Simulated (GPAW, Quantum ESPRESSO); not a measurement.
# Ag L₃-edge XANES of LiAg (Pm-3m), part 2 of 2

What does one-electron theory with a core hole give for the Ag L₃ edge of LiAg (Pm-3m)?

GPAW 26.7.0; X-ray absorption from dipole matrix elements to empty bands, plane-wave PAW LDA.

So far. Step 2 (The field without a hole): The mesh shows no gap, so the system is treated as a metal and the core electron is put at the Fermi level (neutral cell). Step 3 (Spectrum without a core hole, Ag atom 1): Main maxima below 30 eV (height): 7.2 eV (1.66), 14.2 eV (0.99) and 21.6 eV (1.30). At an L edge the dipole rule selects empty d and s states; the absorber's d shell is nominally full, so the onset shows only d character mixed into the empty bands.

## Step 5: Spectrum with XCH, Ag atom 1

The holes are 5.5 Å apart. In GPAW the data set carries the hole's charge, so charge=0 means a charged cell and charge=-1 a neutral one. The excited electron is kept in the cell, where it fills the lowest empty states and screens the hole. After the field has converged, empty bands are computed with the density fixed and the dipole matrix elements are summed.

xas.py

```python
import numpy as np
from ase import Atoms
from ase.parallel import parprint, paropen
from gpaw import GPAW, PW, FermiDirac, Mixer, MixerDif, setup_paths
from gpaw.test import gen
setup_paths.insert(0, '.')
gen('Ag', name='fch2p', xcname='LDA', corehole=(2, 1, 1), write_xml=True)
from gpaw.mpi import world
world.barrier()

atoms = Atoms('Ag4Li4',
    cell=[[3.168, 3.168, 3.168],
     [-3.168, 3.168, -3.168],
     [-3.168, -3.168, 3.168]],
    scaled_positions=[[0.5, 0, 0],
     [0.5, 0.5, 0.5],
     [0, 0, 0.5],
     [0, 0.5, 0],
     [0, 0, 0],
     [0, 0.5, 0.5],
     [0.5, 0, 0.5],
     [0.5, 0.5, 0]],
    pbc=True)
atoms.calc = calc = GPAW(legacy_gpaw=True, mode=PW(500, force_complex_dtype=True), xc='LDA', setups={0: 'fch2p'},
    kpts={'size': (6, 6, 6), 'gamma': True}, occupations=FermiDirac(0.1),
    charge=-1, mixer=Mixer(0.1, 5, 50), maxiter=150,
    convergence={'density': 0.0001, 'eigenstates': 1e-6}, txt='scf.txt')
energy = atoms.get_potential_energy() + calc.get_reference_energy()
ef = calc.get_fermi_level()
out = dict(energy=energy, fermi=ef, forces=atoms.get_forces().tolist())
parprint(f'all-electron energy {energy:.4f} eV, Fermi level {ef:.4f} eV')
ev = np.array([[calc.get_eigenvalues(k, s) for k in range(len(calc.get_ibz_k_points()))] for s in range(calc.get_number_of_spins())])
out['homo'], out['lumo'], out['counts'] = ev[ev < ef].max(), ev[ev > ef].min(), sorted(set((ev < ef).sum((0, 2)).tolist()))
out['filled'] = (ev[:, 0] < ef).sum(1).tolist()

from ase.units import Ha
from gpaw.xas import dipole_matrix_elements
nb = int(calc.get_number_of_electrons() / 2) + 79
top, nb = nb, nb + 8 + nb // 12
nscf = calc.fixed_density(kpts={'size': (7, 7, 7), 'gamma': True}, nbands=nb,
    convergence={'bands': top, 'eigenstates': 5e-3}, maxiter=60, txt='nscf.txt')
cell = atoms.cell.array
ops = [cell.T @ U.T @ np.linalg.inv(cell.T) for U in nscf.wfs.kd.symmetry.op_scc]
E = np.arange(-6, 34, 0.1)
fwhm = np.interp(E, [4, 25], [2.4, 3.5])
Y, X, zero, highest = 0, 0, 1e9, 1e9
for spin in range(nscf.get_number_of_spins()):
    wfs = nscf.wfs
    mine = wfs.bd.get_slice()  # this rank's bands
    A = dipole_matrix_elements(wfs.setups[0])
    eps = np.zeros((wfs.kd.nibzkpts, nb))
    d = np.zeros((3, A.shape[1], wfs.kd.nibzkpts, nb), complex)
    for kpt in wfs.kpt_u:
        if kpt.s == spin and 0 in kpt.P_ani:
            eps[kpt.k, mine] = kpt.eps_n * Ha
            d[:, :, kpt.k, mine] = (kpt.weight * wfs.nspins / 2) ** 0.5 * np.inner(A, kpt.P_ani[0])
    world.sum(eps)
    world.sum(d)
    T = np.einsum('amkn,bmkn->abkn', d, d.conj()).real
    T = sum(np.einsum('ai,ijkn,bj->abkn', R, T, R) for R in ops) / len(ops)
    empty = eps > ef
    zero, highest = min(zero, eps[empty].min()), min(highest, eps[:, top - 1].min())
    lines = [(eps, T, empty)] if spin == 0 else lines + [(eps, T, empty)]
for eps, T, empty in lines:
    f = np.einsum('aakn->akn', T).reshape(3, -1)
    x = eps.ravel() - zero
    w = np.interp(x, E, fwhm) / 2.35482
    g = np.exp(-0.5 * ((E[:, None] - x) / w) ** 2) / (w * (2 * np.pi) ** 0.5)
    Y = Y + (f * empty.ravel()) @ g.T
    X = X + (f * ~empty.ravel()) @ g.T
out.update(E=E.round(2).tolist(), xas=Y.tolist(), xes=X.tolist(), zero=zero, valid=highest - zero, nk=len(eps), nb=nb)
for i in range(0, len(E), 10):
    parprint(f'{E[i]:7.2f}', *(f'{v:10.3e}' for v in Y[:, i]))
import json
with paropen('out.json', 'w') as f:
    json.dump(out, f)
```

On the command line:

```console
> OMP_NUM_THREADS=1 mpirun -n 4 gpaw python xas.py
```

Numbers of over 12 decimals in the logs are rounded to 6 here.

The program printed:

```text
Input parameters:
  charge: -1
  convergence: {density: 0.0001,
                eigenstates: 1e-06}
  kpts: {gamma: True,
         size: (6, 6, 6)}
  maxiter: 150
  mixer: {backend: pulay,
          beta: 0.1,
          method: separate,
          nmaxold: 5,
          weight: 50}
  mode: {ecut: 500.0,
         force_complex_dtype: True,
         name: pw}
  occupations: {fixmagmom: False,
                name: fermi-dirac,
                width: 0.1}
  setups: {0: fch2p}

Initialize ...

[... PAW data sets ...]

Reference energy: -575252.656206  # eV

Spin-paired calculation

[... convergence settings ...]
Symmetries present (total): 12
  [... symmetry matrices ...]

216 k-points: 6 x 6 x 6 Monkhorst-Pack grid + [1/12,1/12,1/12]
32 k-points in the irreducible part of the Brillouin zone
       k-points in crystal coordinates                weights
   0:     0.00000000    0.00000000    0.00000000          1/216
   1:     0.00000000    0.16666667    0.00000000          6/216
   2:     0.00000000    0.33333333   -0.16666667          6/216
   3:     0.00000000    0.33333333    0.00000000          6/216
   4:     0.00000000    0.33333333    0.33333333          2/216
   5:     0.00000000    0.50000000    0.33333333         12/216
   6:     0.00000000    0.50000000    0.50000000          3/216
   7:     0.16666667    0.00000000    0.00000000          6/216
   8:     0.16666667    0.16666667   -0.16666667          6/216
   9:     0.16666667    0.16666667    0.00000000         12/216
          ...
  31:     0.50000000    0.50000000    0.50000000          1/216

Wave functions: Plane wave expansion
  Cutoff energy: 500.000 eV
  Number of coefficients (min, max): 3151, 3300
  Pulay-stress correction: 0.000000 eV/Ang^3 (de/decut=0.000000)
  Using FFTW library
  Wavefunction extrapolation:
    Improved wavefunction reuse through dual PAW basis

Occupation numbers: Fermi-Dirac:
  width: 0.1000  # eV

Eigensolver
   Davidson(niter=2)

Densities:
  Coarse grid: 30*30*30 grid
  Fine grid: 60*60*60 grid
  Total Charge: 0.000000

Density mixing:
  Method: separate
  Backend: pulay
  Linear mixing parameter: 0.1
  old densities: 5
  Width of damping distribution: 1.1
  Damping of long wavelength oscillations: 50

[... Hamiltonian set-up ...]
Number of atoms: 8
Number of atomic orbitals: 64
Number of bands in calculation: 48
Number of valence electrons: 73
Bands to converge: occupied

... initialized

Initializing position-dependent things.

Density initialized from atomic densities
Creating initial wave functions:
  48 bands from LCAO basis set

                Li

             Ag      Ag
           Ag     Li
        Li      Li

             Ag

Atomic positions and initial magnetic moments

Positions:
   0 Ag     1.584000    1.584000    1.584000    ( 0.0000,  0.0000,  0.0000)
   1 Ag    -1.584000    1.584000    1.584000    ( 0.0000,  0.0000,  0.0000)
   2 Ag    -1.584000   -1.584000    1.584000    ( 0.0000,  0.0000,  0.0000)
   3 Ag    -1.584000    1.584000   -1.584000    ( 0.0000,  0.0000,  0.0000)
   4 Li     0.000000    0.000000    0.000000    ( 0.0000,  0.0000,  0.0000)
   5 Li    -3.168000    0.000000    0.000000    ( 0.0000,  0.0000,  0.0000)
   6 Li     0.000000    0.000000    3.168000    ( 0.0000,  0.0000,  0.0000)
   7 Li     0.000000    3.168000    0.000000    ( 0.0000,  0.0000,  0.0000)

Unit cell:
           periodic     x           y           z      points  spacing
  1. axis:    yes    3.168000    3.168000    3.168000    30     0.1493
  2. axis:    yes   -3.168000    3.168000   -3.168000    30     0.1493
  3. axis:    yes   -3.168000   -3.168000    3.168000    30     0.1493

  Lengths:   5.487137   5.487137   5.487137
  Angles:  109.471221 109.471221 109.471221

Effective grid spacing dv^(1/3) = 0.1676

iter:   1   -40.524241
iter:   2   -35.488566   -1.33  -1.10
iter:   3   -33.048870   -1.31  -1.29
iter:   4   -32.941066   -2.69  -1.63
iter:   5   -32.841313   -2.35  -1.69
iter:   6   -32.761502   -3.45  -2.20
iter:   7   -32.695557   -3.22  -2.32
iter:   8   -32.673742   -3.45  -2.53
iter:   9   -32.676211c  -4.29  -2.92
iter:  10   -32.674268c  -5.19  -3.44
iter:  11   -32.674026c  -4.93  -3.50
iter:  12   -32.673925c  -6.80c -3.69
iter:  13   -32.673776c  -5.91  -3.89
iter:  14   -32.673784c  -7.45c -4.11c

Converged after 14 iterations.

Dipole moment: (-0.000000, -0.000000, 0.000000) |e|*Ang

Energy contributions relative to reference atoms: (reference = -575252.656206)

Kinetic:         -1.154198
Potential:       -3.973116
External:        +0.000000
XC:             -28.206884
Entropy (-ST):   -0.083219
Local:           +0.702023
SIC:             +0.000000
--------------------------
Free energy:    -32.715394
Extrapolated:   -32.673784

Showing only first 2 kpts
 Kpt  Band  Eigenvalues  Occupancy
  0    34      4.33760    1.99096
  0    35      4.33760    1.99096
  0    36      4.85120    1.12883
  0    37      4.85120    1.12883

  1    34      4.18773    1.99797
  1    35      4.29883    1.99386
  1    36      4.45113    1.97215
[...]
Fermi level: 4.87711

No gap
No difference between direct/indirect transitions

Forces in eV/Ang:
  0 Ag    0.00000    0.00000    0.00000
  1 Ag   -0.00000    0.00000   -0.00000
  2 Ag    0.00000    0.00000   -0.00000
  3 Ag    0.00000   -0.00000   -0.00000
  4 Li   -0.00000   -0.00000   -0.00000
  5 Li    0.00000    0.00000    0.00000
  6 Li    0.00000    0.00000    0.00000
  7 Li   -0.00000   -0.00000   -0.00000
Scalar-relativistic atomic LDA calculation for Ag (Silver, Z=47)
Core hole in 2p state (2p occupation: 5.0)
750 radial gridpoints.
|------------------------------------------------|
|------------------------------------------------|
[... the atom generator's iteration count ...]

Energy contributions:
-------------------------
Kinetic:    +5382.049573
XC:          -139.239123
Potential: -10426.692819
-------------------------
Total:      -5183.882370

state      eigenvalue         ekin         rmax
-----------------------------------------------
1s^2.0 :  -935.706073  1180.107589        0.020
2s^2.0 :  -140.979903   246.562069        0.114
2p^5.0 :  -127.535719   235.527054        0.091
3s^2.0 :   -26.643061    69.777410        0.329
3p^6.0 :   -22.103455    65.181279        0.321
3d^10.0:   -14.891474    59.869649        0.266
4s^2.0 :    -4.104533    18.097505        0.804
4p^6.0 :    -2.742751    15.187674        0.851
4d^10.0:    -0.772646     9.230113        0.978
5s^1.0 :    -0.484124     2.113827        2.260
5p^0.0 :    -0.277542     1.241982        2.830
-----------------------------------------------
(units: Bohr and Hartree)

Generating PAW setup
Kinetic energy of the core from tauc = 5328.867514319916
Cutoffs:
rc(s)=2.430
rc(p)=2.510
rc(d)=2.230
rc(vbar)=2.460
rc(comp)=2.370
rc(nct)=2.510

Kinetic energy of the core states: 5196.508577
Charge: 1.0
Core electrons: 29.0
Valence electrons: 17.0
Pseudo-core charge: 0.052912
Shape function alpha=1.780
Pseudo-electron charge 5.158530
state    eigenvalue         norm
--------------------------------
5s(1) :    -0.484124     1.105036
*s    :     0.515876
4p(6) :    -2.742751     0.077046
5p(0) :    -0.277542     1.013030
4d(10):    -0.772646     0.353831
*d    :     0.227354
--------------------------------

Diagonalizing with gridspacing h=0.050

state   all-electron     PAW
-------------------------------
5s:      -0.484124    -0.484379
4p:      -2.742751    -2.743231
4d:      -0.772646    -0.773501
*f:                   -0.020772
-------------------------------
all-electron energy -575285.3300 eV, Fermi level 4.8771 eV
[...]
31.00  3.950e-06  3.950e-06  3.950e-06
  32.00  3.735e-06  3.735e-06  3.735e-06
  33.00  3.372e-06  3.372e-06  3.372e-06
```

The Ag L₃ spectrum, Ag atom 1, excited-electron core hole (neutral cell) (energy from the lowest empty level; intensity scaled to a mean of 1 over the first 20 eV):

| E (eV) | intensity |
| --- | --- |
| -2.0 | 0.02 |
| -1.0 | 0.10 |
| 0.0 | 0.28 |
| 1.0 | 0.45 |
| 2.0 | 0.51 |
| 3.0 | 0.56 |
| 4.0 | 0.73 |
| 5.0 | 1.06 |
| 6.0 | 1.52 |
| 7.0 | 1.64 |
| 8.0 | 1.33 |
| 9.0 | 1.08 |
| 10.0 | 1.02 |
| 11.0 | 0.98 |
| 12.0 | 0.97 |
| 13.0 | 1.02 |
| 14.0 | 1.07 |
| 15.0 | 1.01 |
| 16.0 | 0.90 |
| 17.0 | 0.90 |
| 18.0 | 1.06 |
| 19.0 | 1.29 |
| 20.0 | 1.44 |
| 21.0 | 1.47 |
| 22.0 | 1.46 |
| 23.0 | 1.44 |
| 24.0 | 1.42 |
| 25.0 | 1.41 |
| 26.0 | 1.38 |
| 27.0 | 1.35 |
| 28.0 | 1.36 |
| 29.0 | 1.40 |
| 30.0 | 1.44 |
| 31.0 | 1.43 |
| 32.0 | 1.35 |

Main maxima below 30 eV (height): 6.8 eV (1.66), 14.0 eV (1.07) and 21.0 eV (1.47). 

## Step 6: What the core hole does

Both curves are counted from their own zero, so only the shift of weight within the empty states shows.

| E (eV) | no hole | XCH |
| --- | --- | --- |
| -2.0 | 0.03 | 0.02 |
| -1.0 | 0.16 | 0.10 |
| 0.0 | 0.47 | 0.28 |
| 1.0 | 0.71 | 0.45 |
| 2.0 | 0.75 | 0.51 |
| 3.0 | 0.72 | 0.56 |
| 4.0 | 0.78 | 0.73 |
| 5.0 | 0.99 | 1.06 |
| 6.0 | 1.35 | 1.52 |
| 7.0 | 1.64 | 1.64 |
| 8.0 | 1.55 | 1.33 |
| 9.0 | 1.27 | 1.08 |
| 10.0 | 1.11 | 1.02 |
| 11.0 | 1.03 | 0.98 |
| 12.0 | 0.96 | 0.97 |
| 13.0 | 0.95 | 1.02 |
| 14.0 | 0.98 | 1.07 |
| 15.0 | 0.95 | 1.01 |
| 16.0 | 0.83 | 0.90 |
| 17.0 | 0.75 | 0.90 |
| 18.0 | 0.81 | 1.06 |
| 19.0 | 1.00 | 1.29 |
| 20.0 | 1.19 | 1.44 |
| 21.0 | 1.29 | 1.47 |
| 22.0 | 1.30 | 1.46 |
| 23.0 | 1.27 | 1.44 |
| 24.0 | 1.25 | 1.42 |
| 25.0 | 1.24 | 1.41 |
| 26.0 | 1.23 | 1.38 |
| 27.0 | 1.18 | 1.35 |
| 28.0 | 1.15 | 1.36 |
| 29.0 | 1.17 | 1.40 |
| 30.0 | 1.22 | 1.44 |
| 31.0 | 1.28 | 1.43 |
| 32.0 | 1.29 | 1.35 |

With each curve scaled to its own mean, the area from −2 to 6 eV with the hole is 4.4 against 5.2, and the centre of weight from −1 to 20 eV moves by +0.8 eV (first and strongest maxima below 20 eV: 7.2 eV (1.66) and 14.2 eV (0.99) without the hole, 6.8 eV (1.66) and 14.0 eV (1.07) with it): the near-edge weight falls against the higher-lying part.

## Step 7: Runs not followed above

These runs aren't followed: redraws of a spectrum that repeat one shown, runs with a planted fault or a state judged unsound, or a program's part that gave no sound spectrum.

| program | step | status | elapsed |
| --- | --- | --- | --- |
| Quantum ESPRESSO | ground state | converged | 6.6 s |
| Quantum ESPRESSO | no core hole | converged | 39 s |
| Quantum ESPRESSO | no core hole, redrawn | converged | 11 s |
| Quantum ESPRESSO | supercell ground state | crashed | 34 s |
| Quantum ESPRESSO | core-hole potential | converged | 0.72 s |
| Quantum ESPRESSO | supercell with XCH | crashed | 72 s |
| Quantum ESPRESSO | supercell with XCH | crashed | 72 s |

## Step 8: What came out

- absorber and edge: Ag L₃, atom 1 of the ground-state input (counted from 1)
- surroundings: 8 Li at 2.74 Å and 6 Ag at 3.17 Å (cube and octahedron, as in bcc, site symmetry m-3m)
- highest intensity below 24 eV: 6.8 eV above the zero, height 1.66

In words: The Ag L₃ edge of atom 1, with 8 Li at 2.74 Å and 6 Ag at 3.17 Å (cube and octahedron, as in bcc, site symmetry m-3m), has its highest intensity of the first 24 eV at 6.8 eV above the zero, 1.7 times the mean level of the first 20 eV (Gaussian full width 2.4 eV up to 4 eV, rising linearly to 3.5 eV at 25 eV). With each curve scaled to its own mean, the area from −2 to 6 eV with the hole is 4.4 against 5.2, and the centre of weight from −1 to 20 eV moves by +0.8 eV (first and strongest maxima below 20 eV: 7.2 eV (1.66) and 14.2 eV (0.99) without the hole, 6.8 eV (1.66) and 14.0 eV (1.07) with it): the near-edge weight falls against the higher-lying part. The same cell was also set up in Quantum ESPRESSO; that part failed, was judged unsound or used a data set known to give false states; its runs are listed without their results. 1 further run of this session is left out of this account as redundant. Only the L₃ part is meant: spin–orbit coupling of the core level isn't computed and the L₂ copy isn't added. The script folds with a Gaussian, whereas the core hole's own line is a Lorentzian, so the onset is too steep and the first peak too high. The holes are only 5.5 Å apart, so the shape is probably not converged with cell size; no larger cell was run here. Lifetime broadening is put in by hand, and intensities beyond about 20 eV depend on it and on the partial waves. The structure is a published determination, not relaxed.

[Banner, clock and machine lines of the logs are left out without a mark of their own.]

[Logs are printed without paths, hosts, clocks, repeated set-up lines and the standing remarks that a program may print on its own settings, such as how far it seeks lower states.]

[Hosts, paths, dates, database ids (printed as entryN), source tags and the programs' standing remarks are cut or masked in the printed files.]

[Lists of maxima count a maximum above −3 eV only where it reaches 4 % of the highest in the window and stands out from its surroundings by 2 % of it (1.5 % where it reaches 55 %); shoulders and weaker maxima are passed over, and of the rest the first, up to two pre-edge ones and the few strongest are named.]

[This study's Quantum ESPRESSO runs used version 7.5.]
